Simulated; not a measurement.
**Collinear magnetic orders of BaFeO3**

Does BaFeO3 prefer parallel or opposed moments?

Calculated with an electronic-structure code; PBE with U = 4.5 eV on Fe d; plane-wave spin-polarised DFT, collinear, default PAW files, self-consistent single point.

The database entry behind the starting cell differs from later determinations by our own check (an axis about 1.3 % long against later determinations), so it need not match the best structure at ambient conditions.

## Step 1: The starting structure

The structure is cubic, space group Pm-3m (No. 221). The conventional cell has a = 4.020 Å, b = 4.020 Å, c = 4.020 Å, α = 90.00°, β = 90.00°, γ = 90.00°. Nearest to Ba lie 12 O at 2.84 Å. Fe has 6 O at 2.01 Å nearest. Nearest to O lie 2 Fe at 2.01 Å and 4 Ba at 2.84 Å. Farther neighbours and most contacts between anions are not listed.

## Step 2: Start 1: ferro +

The first start has every moment pointing the same way.

Input file input.yaml:

```yaml
crystal:
  lattice:
    - [4.02, 0.0, 0.0]
    - [0.0, 4.02, 0.0]
    - [0.0, 0.0, 4.02]
  atoms:
    - { symbol: Ba, position: [0.0, 0.0, 0.0] }
    - { symbol: Fe, position: [0.5, 0.5, 0.5], spin: 4.0 }
    - { symbol: O, position: [0.5, 0.5, 0.0] }
    - { symbol: O, position: [0.0, 0.5, 0.5] }
    - { symbol: O, position: [0.5, 0.0, 0.5] }
magnetization:
  spin_polarized: true
kpoints:
  mp_grid: { grid: [8, 8, 8] }
hamiltonian:
  xc: pbe
  hubbard: { sites: [{ species: Fe, l: d, u_eff: 4.5 }] }
scf:
  occupations: { method: fermi_dirac, width: 0.1 }
checkpoint:
  write: ground.run
  compress: false
  write_wavefunctions: false
  write_every: 100000
```

The run is started by

```bash
> dft run input.yaml --threads 4 --pin off --max-ram 8192MiB --backend cpu --events-out ev --progress --plain --runs-dir out
```

Numbers of over 12 decimals in the logs are rounded to 6 here.

Output:

```text
Ba: projections on atomic orbitals take those of the free atom [Kr 4d10] 5s2 5p6 6s2, of charge +0.00 (hamiltonian.pseudopotentials.projection_atoms); the dataset's partial waves leave at most 9.7e-6 of an orbital's norm unspanned inside its sphere
Fe: projections on atomic orbitals take those of the free atom [Ne] 3s2 3p6 3d6 4s2, of charge +0.00 (hamiltonian.pseudopotentials.projection_atoms); the dataset's partial waves leave at most 1.1e-6 of an orbital's norm unspanned inside its sphere
O: projections on atomic orbitals take those of the free atom [He] 2s2 2p4, of charge +0.00 (hamiltonian.pseudopotentials.projection_atoms); the dataset's partial waves leave at most 1.9e-8 of an orbital's norm unspanned inside its sphere
Engine: dft, aarch64-unknown-linux-gnu
Pseudopotentials: kind: paw
Pseudopotential: Ba, paw, valence charge 10, recommended cutoff 420 eV (normal), Ba.paw
Pseudopotential: Fe, paw, valence charge 16, recommended cutoff 420 eV (normal), Fe.paw
Pseudopotential: O, paw, valence charge 6, recommended cutoff 420 eV (normal), O.paw
Functional definition: PBE
  parameter kappa = 0.804
  parameter beta = 0.066725
  exchange = pbe_x(kappa = kappa, mu = beta*pi^2/3)
  correlation = pbe_c(beta = beta)
Crystal: 5 atoms, lattice volume = 64.965 Å³
Basis set: ecut = 420 eV, 1309 PW (Γ)
Bands: 29, of which v1, the nominal top of the filled ones, is band 22 counted from 1 (21 counted from 0)
Symmetry: 48 space group operations
Space group: Pm-3m (ITA 221), of the structure as read, at distance tolerance 4.0e-5 Å
Magnetic group: BNS 221.92 (UNI 1594), of the structure as read, at distance tolerance 4.0e-5 Å
k-points: 35 of 512
Non-local potential: Ba, projectors of the file, l = 0: 3, l = 1: 2, l = 2: 2, l = 3: 2
Non-local potential: Fe, projectors of the file, l = 0: 3, l = 1: 2, l = 2: 3, l = 3: 1
Non-local potential: O, projectors of the file, l = 0: 2, l = 1: 2, l = 2: 1
PAW form: soft (Blöchl's): semilocal exchange-correlation on the pseudo side does not see the compensation charge
PAW one-centre angular grid: Ba, 194 points (default); XC on 64 Gauss nodes
PAW one-centre angular grid: Fe, 590 points (default); XC on 64 Gauss nodes
PAW one-centre angular grid: O, 110 points (default); XC on 64 Gauss nodes
Initial density: superposition of atomic densities (chi_scale 0.1, normalization cell, long waves kept (reshape's long-wave potential 0.00 eV rms))
Starting moments: Σ|m| = 4 μB on 1 of 5 sites
Initial wavefunctions: pseudopotential atomic-orbital guess
Functional: x = pbe(κ = 0.804, μ = 0.219515), c = pbe(β = 0.066725)
SCF iter   1: F=—  HF=-12132.271007 eV  |F-HF|=—  |Δ(HF+E_count)|=         —  Δρ=3.99e-2 (↑3.85e-2 ↓3.99e-2)  dr2=3.15e0  dr2_m=2.99e-1  M=4.023 μB ∫|m|=4.349 μB  β_m=1.00  ethr=3.10e-3  ⟨swp⟩=9.6  Hψ=10783  notcnv=0
preconditioner: auto → Kerker (q_TF=auto, 2.557 Å⁻¹)  [metal: Δε(μ)=0.010 eV  Ē_g=12.787 eV  σ=0.100 eV  W_gap=0.02  n_scr=18 (ndim 8)  ℏωp=27.6 eV  f_vac=0.000  D(μ)=1.01/eV (n_scr^D=6)]
spin=Collinear: Kerker preconditioning applied to the charge; magnetization (m = ρ↑ − ρ↓) channel mixes plain (no charge-response kernel on spin).
SCF iter   2: F=—  HF=-12132.086961 eV  |F-HF|=—  |Δ(HF+E_count)|=   1.84e-1  Δρ=2.33e-2 (↑2.21e-2 ↓2.33e-2)  dr2=2.09e0  dr2_m=8.25e-3  M=4.016 μB ∫|m|=4.448 μB  β_m=1.00  ethr=3.10e-3  ⟨swp⟩=3.2  Hψ=3570  notcnv=0  defer=36
SCF iter   3: F=—  HF=-12131.857935 eV  |F-HF|=—  |Δ(HF+E_count)|=   2.29e-1  Δρ=1.07e-2 (↑1.07e-2 ↓9.87e-3)  dr2=4.82e-1  dr2_m=3.89e-3  M=4.063 μB ∫|m|=4.417 μB  β_m=0.30  ethr=3.10e-3  ⟨swp⟩=4.6  Hψ=3915  notcnv=0  defer=36
SCF iter   4: F=—  HF=-12131.798504 eV  |F-HF|=—  |Δ(HF+E_count)|=   5.94e-2  Δρ=8.90e-3 (↑8.90e-3 ↓6.72e-3)  dr2=1.65e-1  dr2_m=4.84e-3  M=4.094 μB ∫|m|=4.408 μB  β_m=0.30  ethr=1.10e-3  ⟨swp⟩=4.3  Hψ=4392  notcnv=0  defer=30
SCF iter   5: F=—  HF=-12131.781588 eV  |F-HF|=—  |Δ(HF+E_count)|=   1.69e-2  Δρ=5.67e-3 (↑5.19e-3 ↓5.67e-3)  dr2=1.79e-2  dr2_m=9.87e-3  M=4.126 μB ∫|m|=4.393 μB  β_m=0.30  ethr=3.76e-4  ⟨swp⟩=3.4  Hψ=4313  notcnv=0  defer=29
SCF iter   6: F=—  HF=-12131.813054 eV  |F-HF|=—  |Δ(HF+E_count)|=   3.15e-2  Δρ=6.53e-3 (↑3.12e-3 ↓6.53e-3)  dr2=2.34e-2  dr2_m=1.01e-2  M=4.145 μB ∫|m|=4.383 μB  β_m=0.30  ethr=4.07e-5  ⟨swp⟩=2.2  Hψ=3544  notcnv=0  defer=29
SCF iter   7: F=—  HF=-12131.822183 eV  |F-HF|=—  |Δ(HF+E_count)|=   9.13e-3  Δρ=2.99e-3 (↑2.99e-3 ↓2.48e-3)  dr2=5.75e-4  dr2_m=3.95e-3  M=4.142 μB ∫|m|=4.390 μB  β_m=1.00  ethr=4.07e-5  ⟨swp⟩=2.3  Hψ=2926  notcnv=0  defer=29
SCF iter   8: F=—  HF=-12131.831628 eV  |F-HF|=—  |Δ(HF+E_count)|=   9.45e-3  Δρ=1.16e-3 (↑1.16e-3 ↓1.03e-3)  dr2=3.08e-4  dr2_m=5.03e-4  M=4.165 μB ∫|m|=4.392 μB  β_m=0.30  ethr=1.31e-6  ⟨swp⟩=2.8  Hψ=3887  notcnv=0  defer=29
SCF iter   9: F=—  HF=-12131.835222 eV  |F-HF|=—  |Δ(HF+E_count)|=   3.59e-3  Δρ=1.12e-3 (↑1.12e-3 ↓9.10e-4)  dr2=1.66e-3  dr2_m=2.04e-4  M=4.165 μB ∫|m|=4.395 μB  β_m=1.00  ethr=6.99e-7  ⟨swp⟩=2.1  Hψ=3689  notcnv=0  defer=29
SCF iter  10: F=—  HF=-12131.836233 eV  |F-HF|=—  |Δ(HF+E_count)|=   1.01e-3  Δρ=5.93e-4 (↑5.93e-4 ↓3.78e-4)  dr2=1.46e-4  dr2_m=1.14e-4  M=4.175 μB ∫|m|=4.397 μB  β_m=0.30  ethr=6.99e-7  ⟨swp⟩=2.1  Hψ=3158  notcnv=0  defer=29
SCF iter  11: F=—  HF=-12131.836908 eV  |F-HF|=—  |Δ(HF+E_count)|=   6.75e-4  Δρ=5.19e-4 (↑5.19e-4 ↓4.56e-4)  dr2=1.83e-5  dr2_m=1.37e-4  M=4.179 μB ∫|m|=4.397 μB  β_m=0.30  ethr=3.32e-7  ⟨swp⟩=1.5  Hψ=2280  notcnv=0  defer=29
SCF iter  12: F=—  HF=-12131.837290 eV  |F-HF|=—  |Δ(HF+E_count)|=   3.82e-4  Δρ=4.78e-4 (↑4.70e-4 ↓4.78e-4)  dr2=1.11e-6  dr2_m=1.33e-4  M=4.181 μB ∫|m|=4.397 μB  β_m=0.30  ethr=4.16e-8  ⟨swp⟩=2.5  Hψ=3614  notcnv=0  defer=29
Mixer restart at iter 12: flushing history
spin-set hold released at iteration 12 (settled: charge residual and site-moment steps within their bounds): the magnetisation degrees of freedom join the quasi-Newton model from the next iteration; the mixer history was flushed
SCF iter  13: F=—  HF=-12131.837503 eV  |F-HF|=—  |Δ(HF+E_count)|=   2.13e-4  Δρ=5.32e-4 (↑4.10e-4 ↓5.32e-4)  dr2=2.57e-5  dr2_m=1.27e-4  M=4.184 μB ∫|m|=4.398 μB  β_m=0.65  ethr=2.53e-9  ⟨swp⟩=2.9  Hψ=3989  notcnv=0  defer=29
SCF iter  14: F=—  HF=-12131.837807 eV  |F-HF|=—  |Δ(HF+E_count)|=   3.04e-4  Δρ=4.02e-4 (↑4.02e-4 ↓1.82e-4)  dr2=1.07e-4  dr2_m=2.36e-5  M=4.190 μB ∫|m|=4.399 μB  β_m=0.63  ethr=2.53e-9  ⟨swp⟩=3.2  Hψ=4646  notcnv=0  defer=28
SCF iter  15: F=—  HF=-12131.837816 eV  |F-HF|=—  |Δ(HF+E_count)|=   9.48e-6  Δρ=2.13e-4 (↑1.25e-4 ↓2.13e-4)  dr2=1.50e-5  dr2_m=1.55e-5  M=4.195 μB ∫|m|=4.400 μB  β_m=0.82  ethr=2.53e-9  ⟨swp⟩=3.0  Hψ=4228  notcnv=0  defer=28
SCF iter  16: F=—  HF=-12131.837822 eV  |F-HF|=—  |Δ(HF+E_count)|=   5.91e-6  Δρ=4.73e-5 (↑4.73e-5 ↓1.75e-5)  dr2=7.40e-7  dr2_m=5.76e-7  M=4.196 μB ∫|m|=4.400 μB  β_m=0.85  ethr=2.53e-9  ⟨swp⟩=2.5  Hψ=3820  notcnv=0  defer=28
SCF iter  17: F=—  HF=-12131.837822 eV  |F-HF|=—  |Δ(HF+E_count)|=   1.55e-7  Δρ=1.35e-5 (↑8.78e-6 ↓1.35e-5)  dr2=1.36e-7  dr2_m=2.23e-8  M=4.197 μB ∫|m|=4.401 μB  β_m=0.82  ethr=1.68e-9  ⟨swp⟩=2.2  Hψ=3465  notcnv=0  defer=28
SCF iter  18: F=-12131.837822 eV  HF=-12131.837822 eV  |F-HF|=3.30e-8  |Δ(HF+E_count)|=   2.91e-8  Δρ=4.09e-6 (↑3.92e-6 ↓4.09e-6)  dr2=4.50e-8  dr2_m=3.21e-9  M=4.197 μB ∫|m|=4.401 μB  ethr=2.27e-10  ⟨swp⟩=3.3  Hψ=4854  notcnv=0
SCF 1 converged in 18 iterations: F = -12131.837822 eV  dr2 = 4.50e-8
  greatest PAW one-centre occupation: 1.001 electrons in one spin orbital (limit 2), on the Fe atom at site 1 (counted from 0), in its partial waves of l = 1
SCF converged after 18 iterations
Magnetization: 4.1969 μB (24.0985 up, 19.9015 down)
Absolute magnetization: 4.4140 μB (∫|ρ↑−ρ↓|, with the PAW one-centre terms)
Spin contamination: 0.2615 ħ² per cell (⟨S²⟩ above its minimum at these occupations)
Per-site moments (μB) at R_I (Å): [(0.00695681, 1.172560), (3.651528, 0.829125), (0.061548, 0.829125), (0.061548, 0.829125), (0.061548, 0.829125)]
Free energy (F): -12131.837822 eV
Harris-Foulkes:  -12131.837822 eV  (|F-HF|=3.30e-8)
Internal energy: -12131.776736 eV  (E = F + TS)
E sigma→0 (E₀):  -12131.807279 eV
Entropy (-TS):   -0.061087 eV (-12.217 meV/atom)
Fermi energy:    9.919417 eV
--- Per-component energies (eV) ---
  E_band       = -346.472716
  E_kinetic    = 1028.277801
  E_local      = -4210.535725  (includes V_loc(G=0)·N_el)
  E_nonlocal   = 421.681991
  E_hartree    = 1712.449823
  E_xc         = -506.006234
  E_vxc        = -568.069590  (∫ρ·V_xc dr)
  E_hubbard    = 2.123106  (on-site DFT+U / exact-exchange correction)
  E_vhub       = -8.907291  (the Hubbard potential's part of the band-sum identity)
  E_paw        = -7062.402197  (= ΣΔE_a)
  E_vpaw       = -433.814219  (= ΣTr[D̂ρ^β])
  E_aug_tail   = 0.007716  (compensation charges beyond the density's cutoff)
  E_ewald      = -3517.373015
  E_smearing   = -0.061087  (= −TS)
  E_closure    = -0.000000  (closes the sum)
  Σ components = -12131.837822   (vs F -12131.837822, Δ=0.00e0)
Occupation matrices written to <dir>
```

The job ended after 7.9 s (4 threads of Arm Neoverse N1, shared host; peak memory 0.46 GiB).

The column dr2 measures how far the density is from self-consistency, as an energy; F and HF (Harris–Foulkes) agree once it is small.

Site moment by atom:

```csv
atom,site moment (μB)
Ba1,0.01
Fe2,3.65
O3,0.06
O4,0.06
O5,0.06
```

The run ends ferromagnetic, with moments up to 3.65 μB.

## Step 3: Run 2 (antiferro q=(0,1/2,1/2) +−)

Wavevectors q are in fractions of the reciprocal vectors of the first cell as typed.

Opposed moments come next; the k mesh has the same density, so that energies compare.

The shells start from the occupation matrices of the lowest run so far, in the hope that the orders share one orbital state.

The cell is doubled to 10 atoms to hold this order.

Input file input.yaml:

```yaml
crystal:
  lattice:
    - [4.02, 0.0, 0.0]
    - [0.0, 8.04, 0.0]
    - [0.0, 4.02, 4.02]
  atoms:
    - { symbol: Ba, position: [0.0, 0.0, 0.0] }
    - { symbol: Ba, position: [0.0, 0.5, 0.0] }
    - { symbol: Fe, position: [0.5, 0.0, 0.5], spin: 4.0 }
    - { symbol: Fe, position: [0.5, 0.5, 0.5], spin: -4.0 }
    - { symbol: O, position: [0.5, 0.25, 0.0] }
    - { symbol: O, position: [0.5, 0.75, 0.0] }
    - { symbol: O, position: [0.0, 0.0, 0.5] }
    - { symbol: O, position: [0.0, 0.5, 0.5] }
    - { symbol: O, position: [0.5, 0.75, 0.5] }
    - { symbol: O, position: [0.5, 0.25, 0.5] }
magnetization:
  spin_polarized: true
kpoints:
  mp_grid: { grid: [8, 4, 8] }
hamiltonian:
  xc: pbe
  hubbard:
    occupation_matrices:
      a1_more:
        matrix:
          - [0.9215, 0.0, 0.0, 0.0, 0.0]
          - [0.0, 0.9974, 0.0, 0.0, 0.0]
          - [0.0, 0.0, 0.9974, 0.0, 0.0]
          - [0.0, 0.0, 0.0, 0.9215, 0.0]
          - [0.0, 0.0, 0.0, 0.0, 0.9974]
      a1_less:
        matrix:
          - [0.2697, 0.0, 0.0, 0.0, 0.0]
          - [0.0, 0.1571, 0.0, 0.0, 0.0]
          - [0.0, 0.0, 0.1571, 0.0, 0.0]
          - [0.0, 0.0, 0.0, 0.2697, 0.0]
          - [0.0, 0.0, 0.0, 0.0, 0.1571]
    sites:
      - { site: 2, l: d, u_eff: 4.5, starting_ns: [{ spin: up, occupation_matrix: a1_more }, { spin: down, occupation_matrix: a1_less }] }
      - { site: 3, l: d, u_eff: 4.5, starting_ns: [{ spin: up, occupation_matrix: a1_less }, { spin: down, occupation_matrix: a1_more }] }
scf:
  occupations: { method: fermi_dirac, width: 0.1 }
  lower_state_search: "off"
checkpoint:
  write: ground.run
  compress: false
  write_wavefunctions: false
  write_every: 100000
```

Output:

```text
[...]
Crystal: 10 atoms, lattice volume = 129.930 Å³
Basis set: ecut = 420 eV, 2569 PW (Γ)
Bands: 58, of which v1, the nominal top of the filled ones, is band 44 counted from 1 (43 counted from 0)
Symmetry: 16 space group operations
[...]
k-points: 45 of 256
[...]
Starting moments: Σ|m| = 8 μB on 2 of 10 sites
Starting magnetic order: antiferromagnet; a translation exchanges its spin sublattices: spin-degenerate at every k-point
[...]
SCF iter   1: F=—  HF=-24264.365464 eV  |F-HF|=—  |Δ(HF+E_count)|=         —  Δρ=3.77e-2 (↑3.77e-2 ↓3.77e-2)  dr2=6.14e0  dr2_m=4.20e-1  M=0.000 μB ∫|m|=8.156 μB  β_m=1.00  ethr=3.10e-3  ⟨swp⟩=7.7  Hψ=11403  notcnv=0  defer=90
[...]
SCF iter   9: F=—  HF=-24263.475880 eV  |F-HF|=—  |Δ(HF+E_count)|=   7.36e-3  Δρ=9.24e-4 (↑9.24e-4 ↓9.24e-4)  dr2=3.25e-4  dr2_m=9.29e-4  M=0.000 μB ∫|m|=8.370 μB  β_m=0.30  ethr=8.30e-7  ⟨swp⟩=2.6  Hψ=4706  notcnv=0  defer=181
[...]
spin-set hold released at iteration 9 (site moments contracting): the magnetisation degrees of freedom join the quasi-Newton model from the next iteration; the mixer history was flushed
SCF iter  10: F=—  HF=-24263.478681 eV  |F-HF|=—  |Δ(HF+E_count)|=   2.80e-3  Δρ=7.44e-4 (↑7.44e-4 ↓7.44e-4)  dr2=9.03e-5  dr2_m=6.32e-4  M=0.000 μB ∫|m|=8.371 μB  β_m=0.65  ethr=3.69e-7  ⟨swp⟩=2.0  Hψ=2622  notcnv=0  defer=181
[...]
SCF iter  16: F=-24263.481899 eV  HF=-24263.481899 eV  |F-HF|=2.74e-8  |Δ(HF+E_count)|=   1.53e-8  Δρ=3.97e-6 (↑3.97e-6 ↓3.97e-6)  dr2=6.13e-8  dr2_m=6.72e-9  M=0.000 μB ∫|m|=8.375 μB  ethr=1.14e-10  ⟨swp⟩=3.9  Hψ=6227  notcnv=0
SCF 1 converged in 16 iterations: F = -24263.481899 eV  dr2 = 6.13e-8
[...]
SCF converged after 16 iterations
Magnetization: 0.0000 μB (44.0000 up, 44.0000 down)
Absolute magnetization: 8.3902 μB (∫|ρ↑−ρ↓|, with the PAW one-centre terms)
[...]
Per-site moments (μB) at R_I (Å): [(-2.6945607672438433e-16, 1.172560), (2.3822165407632075e-16, 1.172560), (3.627629, 0.829125), (-3.627629, 0.829125), (-4.139849527743626e-17, 0.829125), (1.2113182686695228e-17, 0.829125), (0.076012, 0.829125), (-0.076012, 0.829125), (1.0594127701296265e-15, 0.829125), (-6.777514312405423e-16, 0.829125)]
Free energy (F): -24263.481899 eV
[...]
Internal energy: -24263.301649 eV  (E = F + TS)
E sigma→0 (E₀):  -24263.391774 eV
Entropy (-TS):   -0.180249 eV (-18.025 meV/atom)
Fermi energy:    9.812387 eV
[...]
--- Specified on-site occupations, and those of the state reported ---
  electrons in the specified blocks: 11.6918 specified, 11.7479 found
  site 2 (l=d) ↓: largest change of an orbital's occupation 0.0671; electrons 1.0107 specified, 1.0278 found; spectral distance 0.0775
  site 3 (l=d) ↑: largest change of an orbital's occupation 0.0671; electrons 1.0107 specified, 1.0278 found; spectral distance 0.0775
[...]
Occupation matrices written to <dir>
```

The job ended after 19 s (4 threads; peak memory 0.88 GiB).

Site moment by atom:

```csv
atom,site moment (μB)
Ba1,0.00
Ba2,0.00
Fe3,3.63
Fe4,-3.63
O5,0.00
O6,0.00
O7,0.08
O8,-0.08
O9,0.00
O10,0.00
```

The run ends antiferromagnetic, with moments up to 3.63 μB, 19.4 meV an atom above the first run in free energy.

(Continued in part 2 of 2.)

[Logs and program files are shortened in this print: banners, set-up blocks, solver, clock and traceback lines can be left out without a mark of their own.]

[Logs are printed without paths, hosts, clocks, repeated set-up lines and the standing remarks that a program may print on its own settings, such as how far it seeks lower states.]

[Hosts, paths, dates, database ids (printed as entryN), source tags and the programs' standing remarks are cut or masked in the printed files.]

[Where a cell is said to come from a database of computed structures, the database is the Materials Project.]
